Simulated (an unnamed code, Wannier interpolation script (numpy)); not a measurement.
**CrN: Hall response under strain**

Aim: follow the Hall conductivities of CrN as the cell is strained.

Program: the unnamed code. Level of theory: PBEsol, plane waves, spinors with spin–orbit coupling; Wannier interpolation. Results are calculated unless marked as measured.

## Step 1: Set-up

Symmetry: F-43m, No. 216, cubic system. The conventional cell has a = 4.400 Å, b = 4.400 Å, c = 4.400 Å, α = 90.00°, β = 90.00°, γ = 90.00°. Nearest to Cr lie 4 N at 1.91 Å. Nearest to N lie 4 Cr at 1.91 Å. Farther neighbours and most contacts between anions are not listed.

The cell is taken from the Materials Project. The cell comes from a database of computed structures and need not be a phase that has been made.

## Step 2: The state with spin–orbit coupling, the unnamed code

Without spin–orbit coupling the anomalous Hall conductivity of a collinear magnet vanishes, so the run uses two-component states. It also sets the energy scale for the windows of the Wannier step. With the coupling on, the direction of the moments lowers the symmetry and decides which components may be finite. A path through the zone is solved too, as a test for the model.

Starting order: parallel moments, majority spin along (0.00, 1.00, 0.00).

Contents of input.yaml:

```yaml
crystal:
  lattice:
    - [0.0, 2.19985822, 2.19985822]
    - [2.19985822, 0.0, 2.19985822]
    - [2.19985822, 2.19985822, 0.0]
  atoms:
    - { symbol: Cr, position: [0.25, 0.25, 0.25], spin: 3.0, spin_axis: [0.0, 1.0, 0.0] }
    - { symbol: "N", position: [0.0, 0.0, 0.0] }
kpoints:
  mp_grid: { grid: [8, 8, 8] }
  band_path:
    path:
      - [0.0, 0.0, 0.0]
      - [-0.5, -0.5, 0.0]
      - [-0.375, -0.375, 0.25]
      - [-0.375, 0.0, 0.375]
      - [0.0, 0.0, 0.0]
      - [0.0, 0.0, 0.5]
    npoints: 15
scf:
  occupations: { method: fermi_dirac, width: 0.05 }
  n_extra_bands: 11
  max_iter: 120
hamiltonian:
  xc: pbesol
  pseudopotentials: { kind: nc_fr }
magnetization:
  noncollinear: true
  spin_orbit: true
basis:
  ecutwfc: 1020.0
output:
  write_bands: true
  eigenvalues: true
checkpoint:
  write: ck
```

The run is started by

```
$ dft run input.yaml --threads 2 --pin off --max-ram 5120MiB --backend cpu --events-out ev --progress --plain --runs-dir out
```

Numbers of over 12 decimals in the logs are rounded to 6 here.

The program printed:

```text
Warning: basis.ecutwfc = 1020 eV is below the records' recommended 1278.935154 eV, and the density's cutoff is lower with it unless basis.ecutrho_ratio is high enough to keep the records' density cutoff: compare with a run at a higher cutoff
scf.n_extra_bands = 11 over 19 filled bands (N_el = 19.0): the run solves 30 bands
Engine: dft, aarch64-unknown-linux-gnu
Pseudopotentials: kind: nc_fr
[...]
k-point 0: bands = [... 15 lower, 8.5373, 12.2922, 12.2923, 14.8346, 14.8346, 16.2269, 16.4517, 17.8123, ... 7 higher]
  k-point 1: bands = [... 15 lower, 8.6315, 12.2469, 12.2552, 14.7389, 14.7487, 16.5954, 17.0401, 17.6168, ... 7 higher]
  k-point 2: bands = [... 15 lower, 8.8395, 12.2522, 12.2674, 14.6549, 14.6714, 15.6119, 16.6763, 17.2159, ... 7 higher]
  k-point 86: bands = [... 15 lower, 9.8995, 11.3091, 12.3909, 12.4783, 13.2809, 14.2743, 14.4730, 15.4632, ... 7 higher]
[key lines of the parts left out:]
SCF converged after 15 iterations
Magnetization: |M| = 1.9668 μB,  M = (-0.0000, +1.9668, +0.0000) μB
Free energy (F): -2701.239725 eV
Fermi energy:    13.750539 eV
```

Run time: 44 s. Hardware: 2 threads of Arm Neoverse V2, shared host; peak memory 0.51 GiB; 87 s of CPU time.

Read from the output:

- Fermi energy: 13.75 eV
- magnetization: 1.967 μB

The run ends ferromagnetic, in the typed pattern.

The cutoff lies under the one recommended for these potentials, to save time; total energies need not be converged at it.

## Step 3: Overlaps and projections

The dense sums are done on a tight-binding model made from this coarse mesh. The frozen window covers the Fermi energy, where the model has to be best; the outer window reaches high to give the trial orbitals states to project on.

Trial orbitals: Cr 4s, Cr 3d, N 2s and N 2p (20 spinor functions). The windows are counted from the Fermi energy of the run before: outer to 14.6 eV above it, frozen to 3.0 eV.

input.yaml, the sections that differ from step 2:

```yaml
kpoints:
  mp_grid: { grid: [8, 8, 8] }
checkpoint:
  read: ck
  post_process_only: true
output:
  wannier:
    kmesh: [5, 5, 5]
    projections:
      - { species: Cr, l: s, shell: 4 }
      - { species: Cr, l: d, shell: 3 }
      - { species: "N", l: s, shell: 2 }
      - { species: "N", l: p, shell: 2 }
    seedname: w
    disentanglement: { window: [-2.91, 28.38], frozen_window: [-2.91, 16.75] }
# crystal, scf, hamiltonian, magnetization, basis: as in step 2
```

The program printed:

```text
[...]
Crystal: 2 atoms, lattice volume = 21.292 Å³
Basis set: ecut = 1020 eV, 1591 PW (Γ)
Bands: 30, of which v1, the nominal top of the filled ones, is band 19 counted from 1 (18 counted from 0)
Symmetry: 4 space group operations + 4 with time reversal
[...]
k-points: 87 of 512 (time reversal used)
Projection manifold: j_resolved (fully-relativistic pseudo-atomic orbitals)
[...]
--- Band table (eV; the first three rows and the last of 87) ---
  k-point 0: bands = [... 15 lower, 8.5373, 12.2922, 12.2923, 14.8346, 14.8346, 16.2269, 16.4517, 17.8123, ... 7 higher]
  k-point 1: bands = [... 15 lower, 8.6315, 12.2469, 12.2552, 14.7389, 14.7487, 16.5954, 17.0401, 17.6168, ... 7 higher]
  k-point 2: bands = [... 15 lower, 8.8395, 12.2522, 12.2674, 14.6549, 14.6714, 15.6119, 16.6763, 17.2159, ... 7 higher]
  k-point 86: bands = [... 15 lower, 9.8995, 11.3091, 12.3909, 12.4783, 13.2809, 14.2743, 14.4730, 15.4632, ... 7 higher]
[key lines of the parts left out:]
Magnetization: |M| = 1.9668 μB,  M = (+0.0000, +1.9668, +0.0000) μB
Free energy (F): -2701.239725 eV
Fermi energy:    13.750539 eV
```

The job ended after 38 s (2 threads; peak memory 0.55 GiB; 75 s of CPU time).

The run warns that some states missed the solver's threshold; the test on the path below shows whether that reached the model.

The run wrote the overlaps, projections and energies for the next step.

## Step 4: Berry-phase sums

The Berry curvature peaks sharply where spin–orbit coupling splits states near the Fermi energy, so the sum is repeated on finer meshes, and a temperature smooths the occupation step.

A script picks the subspace from the projections, lowers the spread by a short descent, and takes spin and orbital operators from the orthonormalised projections. Pairs of states closer than 0.02 eV are damped in the spin and orbital sums (the key broadening serves the optics alone). Meshes are rounded to multiples of the Wannier mesh, and the results are averaged over the point group, which imposes its zeros and equalities. The tops of the windows are set anew from the energies on the Wannier mesh. Vectors are given as (σ_yz, σ_zx, σ_xy). The axis is that of the majority spin, which the programs print as a positive magnetization (up less down electrons); the magnetic moment of electrons points against their spin, so papers that count along it give the other sign.

Contents of berry.in:

```
seed = w
model = projections
fermi_energy = 13.75054
temperature = 300
threads = 2
electrons = 11
moments = -0.000 1.817 0.000  -0.000 0.382 0.000
meshes = 20 20 20  45 45 45  70 70 70
reduce_mesh = true
outer_window = -2.91 27.39
frozen_window = -2.91 16.75
subspace_iterations = 15
spread_steps = 150
start = atomic
broadening = 0.1
plane = -0.5 -0.0 -0.5  1 0 0  0 0 1
plane_points = 61
node_window = 0.2
node_mesh = 14
tight_binding_limit = true
bands_file = bands.tsv
path = 0 0 0  -0.5 -0.5 0  -0.375 -0.375 0.25  -0.375 0 0.375  0 0 0  -0 -0 0.5
check_window = 1.5
```

The run is started by

```
$ python berry.py berry.in
```

The program printed:

```text
Wannier interpolation of Berry-phase quantities

 bands 32, functions 20, k-points 125 (5 5 5), neighbours 8
 states in the outer window: 20 to 23; frozen: 12 to 18
 subspace: Omega_I = 12.4998 A^2 after 15 iterations; least singular value of the projections 2.22e-02; spread descent 20 steps; share on the trial orbitals 0.9648
 total spread 29.6864 A^2
   n      centre (A)                     spread (A^2)
   1    1.0999    1.0999    1.0999     8.6233
   2    1.0999    1.0999    1.0999     8.6233
   3    1.0999    1.0999    1.0999     0.6554
   4    1.1000    1.0999    1.0999     0.6554
   5    1.0999    1.0999    1.0999     0.5820
   6    1.1000    1.0999    1.0999     0.5820
[...]
sums are averaged over 8 operations of the point group (4 with time reversal)
 Fermi level of the model for 11 electrons at 300 K: 13.7993 eV (+49 meV from the typed one)

 bands on the path within 1.5 eV of the Fermi level: miss against the run's own, r.m.s. 94.6 meV, largest 631 meV (673 levels)
 model ready after 5 s

 anomalous Hall conductivity at the Fermi level (S/cm)
   mesh            T = 0: yz          zx          xy    |  T: yz          zx          xy       seconds   points summed
   20   20   20          0.0       -66.0         0.0  |         0.0       -79.8         0.0       2.9      8000
   45   45   45          0.0       -62.5         0.0  |         0.0       -81.6         0.0       5.2     14375
   70   70   70          0.0       -80.2         0.0  |         0.0       -81.7         0.0      17.8     50375
 mesh 20 20 20: spin Hall z:xy x:yz y:zx    -200.8    -170.0      -9.2; orbital     696.8     698.6     660.1; Nernst   0.000  -0.051   0.000
 mesh 45 45 45: spin Hall z:xy x:yz y:zx    -293.7    -258.5     -16.4; orbital     669.2     671.5     671.2; Nernst   0.000   0.047   0.000
 mesh 70 70 70: spin Hall z:xy x:yz y:zx    -210.5    -181.5     -14.0; orbital     664.6     666.8     667.2; Nernst   0.000  -0.068   0.000
 without the off-diagonal position elements, mesh 45 45 45, at T:         0.0       -81.2         0.0
 largest part removed by the averaging on the shifted mesh 20 20 20 (noise of model and mesh): ahc 14, shc 509, ohc 32

 at the Fermi level, T = 300 K: states below 11.000, density of states 0.817 /eV a cell
 anomalous Nernst conductivity yz zx xy (A/(m K)):     0.000    -0.068     0.000
 plasma energies xx yy zz (eV):    7.707    7.704    7.707
 spin moment of the model (muB):    0.000    1.982    0.000
 orbital moment about the atoms (muB):   0.0000  -0.0099   0.0000
 spin Hall conductivity ((hbar/e) S/cm); rows current, columns field
   x         0.0        0.0        0.0
             0.0        0.0     -181.5
             0.0      210.5        0.0
   y         0.0        0.0       14.0
             0.0        0.0        0.0
           -14.0        0.0        0.0
   z         0.0     -210.5        0.0
           181.5        0.0        0.0
             0.0        0.0        0.0
 orbital (atom-centred) Hall conductivity ((hbar/e) S/cm); rows current, columns field
   x         0.0        0.0        0.0
             0.0        0.0      666.8
             0.0     -664.6        0.0
   y         0.0        0.0     -667.2
             0.0        0.0        0.0
           667.2        0.0        0.0
   z         0.0      664.6        0.0
          -666.8        0.0        0.0
             0.0        0.0        0.0
 Berry curvature dipole D_ab:  -0.1449   0.0000   0.0000   0.0000   0.0000   0.0000   0.0000   0.0000   0.1449

[...]
curvature map on 61 x 61 points: largest |Omega| x y z (A^2)       41.6        3.9       41.6

 touching points of neighbouring bands within 0.2 eV: 2 found (2 s; the search isn't exhaustive)
    k (fractional)              lower band  E-EF (eV)  Chern number
  -0.1027   0.4364   0.3334       11      -0.036 line or unresolved
  -0.2084   0.3098   0.1014       11      -0.075 line or unresolved

 done after 38 s
```

Wall time 38 s (2 threads); peak memory 0.21 GiB.

The model misses the run's bands near the Fermi energy by more than 50 meV r.m.s. or 400 meV, so its sums are not taken as properties.

Numbers from this step:

```
least singular value of the projections            : 0.02216
miss along the path near the Fermi energy, r.m.s.  : 0.09458 eV
miss along the path near the Fermi energy, largest : 0.6309 eV
```

## Step 5: The state with spin–orbit coupling, the unnamed code

The cell is changed (axial strain +0.040, counted from the unstrained cell), and the chain is run anew.

Starting order: parallel moments, majority spin along (0.00, 1.00, 0.00).

The cell differs from the one that the last finished run ended in (a 3.111 → 3.144 Å, b 3.111 → 3.051 Å, c 3.111 → 3.144 Å, α 60.0 → 61.0°, β 60.0 → 58.0°, γ 60.0 → 61.0°).

input.yaml, the sections that differ from step 3:

```yaml
crystal:
  lattice:
    - [0.0, 2.28785255, 2.15713846]
    - [2.15713846, 0.0, 2.15713846]
    - [2.15713846, 2.28785255, 0.0]
  atoms:
    - { symbol: Cr, position: [0.25, 0.25, 0.25], spin: 3.0, spin_axis: [0.0, 1.0, 0.0] }
    - { symbol: "N", position: [0.0, 0.0, 0.0] }
kpoints:
  mp_grid: { grid: [8, 8, 8] }
  band_path:
    path:
      - [0.0, 0.0, 0.0]
      - [0.5, 0.5, 0.0]
      - [0.75, 0.5, 0.25]
      - [0.5, 0.0, 0.0]
      - [0.0, 0.0, 0.0]
      - [0.5, 0.0, 0.5]
    npoints: 15
output:
  write_bands: true
  eigenvalues: true
checkpoint:
  write: ck
# scf, hamiltonian, magnetization, basis: as in step 3
```

The run is started by

```
$ dft run input.yaml --threads 2 --pin off --max-ram 5120MiB --backend cpu --events-out ev --progress --plain --runs-dir out
```

The program printed:

```text
[...]
Crystal: 2 atoms, lattice volume = 21.292 Å³
Basis set: ecut = 1020 eV, 1563 PW (Γ)
Bands: 30, of which v1, the nominal top of the filled ones, is band 19 counted from 1 (18 counted from 0)
Symmetry: 4 space group operations + 4 with time reversal
[...]
k-points: 87 of 512 (time reversal used)
[...]
k-point 0: bands = [... 15 lower, 8.6009, 12.1301, 12.4472, 14.5499, 15.0194, 16.2596, 16.4988, 17.5797, ... 7 higher]
  k-point 1: bands = [... 15 lower, 8.7068, 12.1100, 12.3842, 14.4916, 14.9048, 16.5901, 17.0646, 17.4621, ... 7 higher]
  k-point 2: bands = [... 15 lower, 8.9518, 12.1891, 12.3363, 14.4957, 14.7615, 15.5702, 16.6236, 17.1808, ... 7 higher]
  k-point 86: bands = [... 15 lower, 9.7603, 11.5518, 12.4969, 12.6103, 13.5899, 14.3929, 14.4664, 15.3169, ... 7 higher]
[key lines of the parts left out:]
SCF converged after 15 iterations
Magnetization: |M| = 1.9337 μB,  M = (-0.0000, +1.9337, +0.0000) μB
Free energy (F): -2701.222353 eV
Fermi energy:    13.757097 eV
```

Wall time 42 s (2 threads); peak memory 0.54 GiB; 85 s of CPU time.

This step gave:

```
Fermi energy  : 13.76 eV
magnetization : 1.934 μB
```

The run ends ferromagnetic, in the typed pattern.

(Part 1 of 2 ends here.)

[Logs and program files are shortened in this print: banners, set-up blocks, solver, clock and traceback lines can be left out without a mark of their own.]

[Logs are printed without paths, hosts, clocks, repeated set-up lines and the standing remarks that a program may print on its own settings, such as how far it seeks lower states.]

[Hosts, paths, dates, database ids (printed as entryN), source tags and the programs' standing remarks are cut or masked in the printed files.]

[Where a cell is said to come from a database of computed structures, the database is the Materials Project.]

[Lattice constants of own cells that a recipe calls measured were typed without a cited source.]
